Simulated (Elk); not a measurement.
# BN (Qingsongite): what the settings do to the optical spectrum, part 2 of 2

Settings are changed, step by step, from a base run on BN (Qingsongite).

Elk 11.2.3 (patched build); DFT, PBE, all-electron APW+lo, Dirac cores, scalar-relativistic bands, independent-particle optical response without local fields.

So far. Step 9 (Scissors of 2 eV): ε∞ goes from 4.64 to 4.15, at about the same cost with the bands' step included (this step alone took 2.2 s, against 2.2 s).

## (10) Scissors of 3 eV

The input, elk.in:

```
tasks
  121

optcomp
  1 1

xctype
  20

nempty
  12

lorbcnd
  .true.

rgkmax
  7.0

swidth
  0.0055124

wplot
  400 100 0
  0.0 0.51449

scissor
  0.110248

sppath
  './'

avec
  0.000000000000 3.415679970261 3.415679970261
  3.415679970261 0.000000000000 3.415679970261
  3.415679970261 3.415679970261 0.000000000000

atoms
  2
  'N.in'
  1
  0.750000000000 0.750000000000 0.750000000000   0.000 0.000 0.000
  'B.in'
  1
  0.000000000000 0.000000000000 0.000000000000   0.000 0.000 0.000

ngridk
  16 16 16
```

Command:

```
$ OMP_NUM_THREADS=4 elk
```

The program printed:

```text
┌─────────────────────────────────┐
│ Elk code version 11.2.3 started │
└─────────────────────────────────┘

Info(readinput): the functional depends on the density's gradient
 muffin-tin radial points multiplied by    2.00000
 (not where nrmtscf is given)

┌────────────────────┐
│ Current task : 121 │
└────────────────────┘
Info(checkmt): changed muffin-tin radius of species 1 (N) from   1.8000 to   1.4540
Info(checkmt): changed muffin-tin radius of species 2 (B) from   1.8000 to   1.4540

Info(findsymcrys): atomic basis shift (lattice) :
  0.2500000000      0.2500000000      0.2500000000
See GEOMETRY.OUT for new atomic positions

Info(dielectric):
 dielectric tensor written to EPSILON_ij.OUT
 optical conductivity written to SIGMA_ij.OUT
 for components
  i = 1, j = 1

┌──────────────────┐
│ Elk code stopped │
└──────────────────┘
```

Run time: 2.2 s. Hardware: 4 threads of Intel Xeon 6975P-C (Granite Rapids), shared host; peak memory 0.03 GiB; 8.8 s of CPU time.

This step gave:

- electronic dielectric constant ε∞, mean over x, y and z (by symmetry where fewer were run): 3.952

The runs together. Table of Im ε by photon energy; read off at these points:

| photon energy (eV) | base run | scissors of 3 eV |
| --- | --- | --- |
| 0.00 | 0 | 0 |
| 0.50 | 0.00352 | 0.00179 |
| 1.00 | 0.00712 | 0.00360 |
| 1.50 | 0.0109 | 0.00546 |
| 2.00 | 0.0149 | 0.00740 |
| 2.50 | 0.0193 | 0.00944 |
| 3.00 | 0.0242 | 0.0116 |
| 3.50 | 0.0298 | 0.014 |
| 4.00 | 0.0363 | 0.0166 |
| 4.50 | 0.0441 | 0.0195 |
| 5.00 | 0.0537 | 0.0227 |
| 5.50 | 0.0658 | 0.0265 |
| 6.00 | 0.0816 | 0.0308 |
| 6.50 | 0.103 | 0.0358 |
| 7.00 | 0.134 | 0.0419 |
| 7.50 | 0.183 | 0.0493 |
| 8.00 | 0.272 | 0.0585 |
| 8.50 | 0.504 | 0.0702 |
| 9.00 | 2.02 | 0.0857 |
| 9.50 | 4.25 | 0.107 |
| 10.00 | 7.35 | 0.138 |
| 10.50 | 8.17 | 0.186 |
| 11.00 | 9.06 | 0.276 |
| 11.50 | 11.8 | 0.507 |
| 12.00 | 15.5 | 2.02 |
| 12.50 | 12.4 | 4.24 |
| 13.00 | 8.93 | 7.35 |
| 13.50 | 6.46 | 8.17 |
| 13.79 | 4.96 | 9.16 |

ε∞ goes from 4.64 to 3.95, at about the same cost with the bands' step included (this step alone took 2.2 s, against 2.2 s).

## (11) RPA with local fields

The induced potential is part of this response.

This step: DFT, PBE, all-electron APW+lo, Dirac cores, scalar-relativistic bands, RPA, optical limit (Elk 11.2.3 (patched build)).

Edit elk.in of step 10 so:

```diff
@@ -1,3 +1,9 @@
 tasks
-  121
+  320
+
+fxctype
+  1
+
+gmaxrf
+  2.0
 
@@ -25,5 +31,2 @@
 
-scissor
-  0.110248
-
 sppath
```

Command:

```
$ OMP_NUM_THREADS=4 elk
```

The program printed:

```text
┌─────────────────────────────────┐
│ Elk code version 11.2.3 started │
└─────────────────────────────────┘

Info(readinput): the functional depends on the density's gradient
 muffin-tin radial points multiplied by    2.00000
 (not where nrmtscf is given)

┌────────────────────┐
│ Current task : 320 │
└────────────────────┘
Info(checkmt): changed muffin-tin radius of species 1 (N) from   1.8000 to   1.4540
Info(checkmt): changed muffin-tin radius of species 2 (B) from   1.8000 to   1.4540

Info(findsymcrys): atomic basis shift (lattice) :
  0.2500000000      0.2500000000      0.2500000000
See GEOMETRY.OUT for new atomic positions

Warning(linengy): could not find 1 linearisation energies in s.c. loop 1

Info(tddftlr):
 Dielectric tensor written to EPSILON_TDDFT_ij.OUT
 Inverse written to EPSINV_TDDFT_ij.OUT
 Macroscopic part written to EPSM_TDDFT_ij.OUT
 for components
  i = 1, j = 1

 Faraday angle parameters Δδ and Δβ written to FARADAY.OUT
 MOKE Kerr angle written to KERR_TDDFT.OUT
 Magnetic linear dichroism (MLD) spectrum written to MLD.OUT

 Note that the q-vector is zero and therefore the head of the
 tensor is a 3 × 3 matrix and the wings are 3 × ngrf matrices

┌──────────────────┐
│ Elk code stopped │
└──────────────────┘
```

Elapsed: 72 s, on 4 threads; peak memory 0.05 GiB; 4.3 min of CPU time.

This step gave:

```
electronic dielectric constant ε∞, mean over x, y and z (by symmetry where fewer were run) : 4.448
main peak of Im epsilon, first axis                                                        : 11.96 eV
```

The runs together. Table of Im ε by photon energy; read off at these points:

| photon energy (eV) | base run | RPA with local fields |
| --- | --- | --- |
| 0.0 | 0 | - |
| 0.5 | 0.00352 | 0.00328 |
| 1.0 | 0.00712 | 0.00663 |
| 1.5 | 0.0109 | 0.0101 |
| 2.0 | 0.0149 | 0.0139 |
| 2.5 | 0.0193 | 0.0180 |
| 3.0 | 0.0242 | 0.0225 |
| 3.5 | 0.0298 | 0.0277 |
| 4.0 | 0.0363 | 0.0338 |
| 4.5 | 0.0441 | 0.0410 |
| 5.0 | 0.0537 | 0.0498 |
| 5.5 | 0.0658 | 0.0609 |
| 6.0 | 0.0816 | 0.0754 |
| 6.5 | 0.103 | 0.0951 |
| 7.0 | 0.134 | 0.123 |
| 7.5 | 0.183 | 0.168 |
| 8.0 | 0.272 | 0.248 |
| 8.5 | 0.504 | 0.455 |
| 9.0 | 2.02 | 1.79 |
| 9.5 | 4.25 | 3.78 |
| 10.0 | 7.35 | 6.60 |
| 10.5 | 8.17 | 7.42 |
| 11.0 | 9.06 | 8.29 |
| 11.5 | 11.8 | 10.7 |
| 12.0 | 15.5 | 14.3 |
| 12.5 | 12.4 | 11.9 |
| 13.0 | 8.93 | 8.60 |
| 13.5 | 6.46 | 6.37 |

ε∞ goes from 4.64 to 4.45 and the main peak stays at 12.0 eV, at 4.2 times the base run's time with the bands' step included (this step alone took 72 s, against 2.2 s).

## (12) RPA with local fields with scissors of 0.5 eV

Edit elk.in of step 11 so:

```diff
@@ -31,2 +31,5 @@
 
+scissor
+  0.018375
+
 sppath
```

Command:

```
$ OMP_NUM_THREADS=4 elk
```

The program printed:

```text
┌─────────────────────────────────┐
│ Elk code version 11.2.3 started │
└─────────────────────────────────┘

Info(readinput): the functional depends on the density's gradient
 muffin-tin radial points multiplied by    2.00000
 (not where nrmtscf is given)

┌────────────────────┐
│ Current task : 320 │
└────────────────────┘
Info(checkmt): changed muffin-tin radius of species 1 (N) from   1.8000 to   1.4540
Info(checkmt): changed muffin-tin radius of species 2 (B) from   1.8000 to   1.4540

Info(findsymcrys): atomic basis shift (lattice) :
  0.2500000000      0.2500000000      0.2500000000
See GEOMETRY.OUT for new atomic positions

Warning(linengy): could not find 1 linearisation energies in s.c. loop 1

Info(tddftlr):
 Dielectric tensor written to EPSILON_TDDFT_ij.OUT
 Inverse written to EPSINV_TDDFT_ij.OUT
 Macroscopic part written to EPSM_TDDFT_ij.OUT
 for components
  i = 1, j = 1

 Faraday angle parameters Δδ and Δβ written to FARADAY.OUT
 MOKE Kerr angle written to KERR_TDDFT.OUT
 Magnetic linear dichroism (MLD) spectrum written to MLD.OUT

 Note that the q-vector is zero and therefore the head of the
 tensor is a 3 × 3 matrix and the wings are 3 × ngrf matrices

┌──────────────────┐
│ Elk code stopped │
└──────────────────┘
```

It took 73 s on 4 threads; peak memory 0.05 GiB; 4.4 min of CPU time.

Read-outs, printed or worked out from the files:

* electronic dielectric constant ε∞, mean over x, y and z (by symmetry where fewer were run): 4.322
* main peak of Im epsilon, first axis: 12.46 eV

The runs together. The Im ε by photon energy; read off at these points:

| photon energy (eV) | base run | RPA with local fields with scissors of 0.5 eV |
| --- | --- | --- |
| 0.0 | 0 | - |
| 0.5 | 0.00352 | 0.00290 |
| 1.0 | 0.00712 | 0.00585 |
| 1.5 | 0.0109 | 0.00893 |
| 2.0 | 0.0149 | 0.0122 |
| 2.5 | 0.0193 | 0.0157 |
| 3.0 | 0.0242 | 0.0196 |
| 3.5 | 0.0298 | 0.0240 |
| 4.0 | 0.0363 | 0.0291 |
| 4.5 | 0.0441 | 0.0350 |
| 5.0 | 0.0537 | 0.0421 |
| 5.5 | 0.0658 | 0.0509 |
| 6.0 | 0.0816 | 0.0619 |
| 6.5 | 0.103 | 0.0763 |
| 7.0 | 0.134 | 0.0960 |
| 7.5 | 0.183 | 0.124 |
| 8.0 | 0.272 | 0.169 |
| 8.5 | 0.504 | 0.249 |
| 9.0 | 2.02 | 0.455 |
| 9.5 | 4.25 | 1.79 |
| 10.0 | 7.35 | 3.78 |
| 10.5 | 8.17 | 6.61 |
| 11.0 | 9.06 | 7.42 |
| 11.5 | 11.8 | 8.29 |
| 12.0 | 15.5 | 10.7 |
| 12.5 | 12.4 | 14.3 |
| 13.0 | 8.93 | 11.9 |
| 13.5 | 6.46 | 8.60 |

ε∞ goes from 4.64 to 4.32 and the main peak goes from 12.0 to 12.5 eV, at 4.2 times the base run's time with the bands' step included (this step alone took 73 s, against 2.2 s). Kernel and scissors change together here, so their effects are mixed.

## (13) RPA with local fields with scissors of 1 eV

Local fields let the induced charge screen the field inside the cell, which as a rule lowers ε, most along directions where the density is uneven.

Edit elk.in of step 12 so:

```diff
@@ -32,3 +32,3 @@
 scissor
-  0.018375
+  0.036749
```

Command:

```
$ OMP_NUM_THREADS=4 elk
```

The program printed:

```text
┌─────────────────────────────────┐
│ Elk code version 11.2.3 started │
└─────────────────────────────────┘

Info(readinput): the functional depends on the density's gradient
 muffin-tin radial points multiplied by    2.00000
 (not where nrmtscf is given)

┌────────────────────┐
│ Current task : 320 │
└────────────────────┘
Info(checkmt): changed muffin-tin radius of species 1 (N) from   1.8000 to   1.4540
Info(checkmt): changed muffin-tin radius of species 2 (B) from   1.8000 to   1.4540

Info(findsymcrys): atomic basis shift (lattice) :
  0.2500000000      0.2500000000      0.2500000000
See GEOMETRY.OUT for new atomic positions

Warning(linengy): could not find 1 linearisation energies in s.c. loop 1

Info(tddftlr):
 Dielectric tensor written to EPSILON_TDDFT_ij.OUT
 Inverse written to EPSINV_TDDFT_ij.OUT
 Macroscopic part written to EPSM_TDDFT_ij.OUT
 for components
  i = 1, j = 1

 Faraday angle parameters Δδ and Δβ written to FARADAY.OUT
 MOKE Kerr angle written to KERR_TDDFT.OUT
 Magnetic linear dichroism (MLD) spectrum written to MLD.OUT

 Note that the q-vector is zero and therefore the head of the
 tensor is a 3 × 3 matrix and the wings are 3 × ngrf matrices

┌──────────────────┐
│ Elk code stopped │
└──────────────────┘
```

It took 76 s on 4 threads; peak memory 0.05 GiB.

Numbers from this step:

- electronic dielectric constant ε∞, mean over x, y and z (by symmetry where fewer were run): 4.205
- main peak of Im epsilon, first axis: 12.96 eV

The runs together. Table of Im ε by photon energy; read off at these points:

| photon energy (eV) | base run | RPA with local fields with scissors of 1 eV |
| --- | --- | --- |
| 0.0 | 0 | - |
| 0.5 | 0.00352 | 0.00257 |
| 1.0 | 0.00712 | 0.00519 |
| 1.5 | 0.0109 | 0.00791 |
| 2.0 | 0.0149 | 0.0108 |
| 2.5 | 0.0193 | 0.0139 |
| 3.0 | 0.0242 | 0.0173 |
| 3.5 | 0.0298 | 0.0210 |
| 4.0 | 0.0363 | 0.0253 |
| 4.5 | 0.0441 | 0.0303 |
| 5.0 | 0.0537 | 0.0361 |
| 5.5 | 0.0658 | 0.0431 |
| 6.0 | 0.0816 | 0.0518 |
| 6.5 | 0.103 | 0.0628 |
| 7.0 | 0.134 | 0.0771 |
| 7.5 | 0.183 | 0.0967 |
| 8.0 | 0.272 | 0.125 |
| 8.5 | 0.504 | 0.169 |
| 9.0 | 2.02 | 0.250 |
| 9.5 | 4.25 | 0.456 |
| 10.0 | 7.35 | 1.79 |
| 10.5 | 8.17 | 3.78 |
| 11.0 | 9.06 | 6.60 |
| 11.5 | 11.8 | 7.42 |
| 12.0 | 15.5 | 8.29 |
| 12.5 | 12.4 | 10.7 |
| 13.0 | 8.93 | 14.3 |
| 13.5 | 6.46 | 11.9 |

ε∞ goes from 4.64 to 4.21 and the main peak goes from 12.0 to 13.0 eV, at 4.3 times the base run's time with the bands' step included (this step alone took 76 s, against 2.2 s). Kernel and scissors change together here, so their effects are mixed.

## (14) Runs side by side

Times include the step that made the bands; memory is that of the last step alone.

Times are for 4 threads of Intel Xeon 6975P-C (Granite Rapids), shared host. The series side by side:

| no. | run | electronic dielectric constant ε∞, mean over x, y and z (by symmetry where fewer were run) | time | memory (GiB) |
| --- | --- | --- | --- | --- |
| 1 | independent particles | 4.636 | 22 s | 0.03 |
| 2 | scissors of 0.25 eV | 4.566 | 22 s | 0.03 |
| 3 | scissors of 0.5 eV | 4.500 | 22 s | 0.03 |
| 4 | scissors of 0.75 eV | 4.435 | 22 s | 0.03 |
| 5 | scissors of 1 eV | 4.373 | 22 s | 0.03 |
| 6 | scissors of 1.5 eV | 4.257 | 22 s | 0.03 |
| 7 | scissors of 2 eV | 4.148 | 22 s | 0.03 |
| 8 | scissors of 3 eV | 3.952 | 22 s | 0.03 |
| 9 | RPA with local fields | 4.448 | 92 s | 0.05 |
| 10 | RPA with local fields with scissors of 0.5 eV | 4.322 | 93 s | 0.05 |
| 11 | RPA with local fields with scissors of 1 eV | 4.205 | 95 s | 0.05 |

## (15) Summary of results

| Item | Value |
| --- | --- |
| electronic dielectric constant ε∞, mean over x, y and z (by symmetry where fewer were run) (independent particles) | 4.64 |
| main peak of Im epsilon, first axis | 12.0 eV |

In words: ε∞ moves most in “scissors of 3 eV” (-15 %), “scissors of 2 eV” (-11 %) and “RPA with local fields with scissors of 1 eV” (-9 %). On the mesh the gap is 4.48 eV and the least direct gap 8.84 eV, so on this mesh the band edges lie at different points. Across the runs of step 14 the electronic dielectric constant ε∞, mean over x, y and z (by symmetry where fewer were run) runs from 3.95 (scissors of 3 eV) to 4.64 (independent particles), while the wall time spans a factor of 4.3. In the base spectrum excitons and phonon-assisted transitions are missing, and so are local fields; PBE gaps are as a rule too small, which pulls the onset down and ε∞ up. The sum runs over mesh points, so small or evenly spaced maxima can still be ripples of the mesh.

[Machine, clock and banner lines and Python warnings are left out of the logs.]

[Logs are printed without paths, hosts, clocks, repeated set-up lines and the standing remarks that a program may print on its own settings, such as how far it seeks lower states.]

[Hosts, paths, dates, database ids (printed as entryN), source tags and the programs' standing remarks are cut or masked in the printed files.]
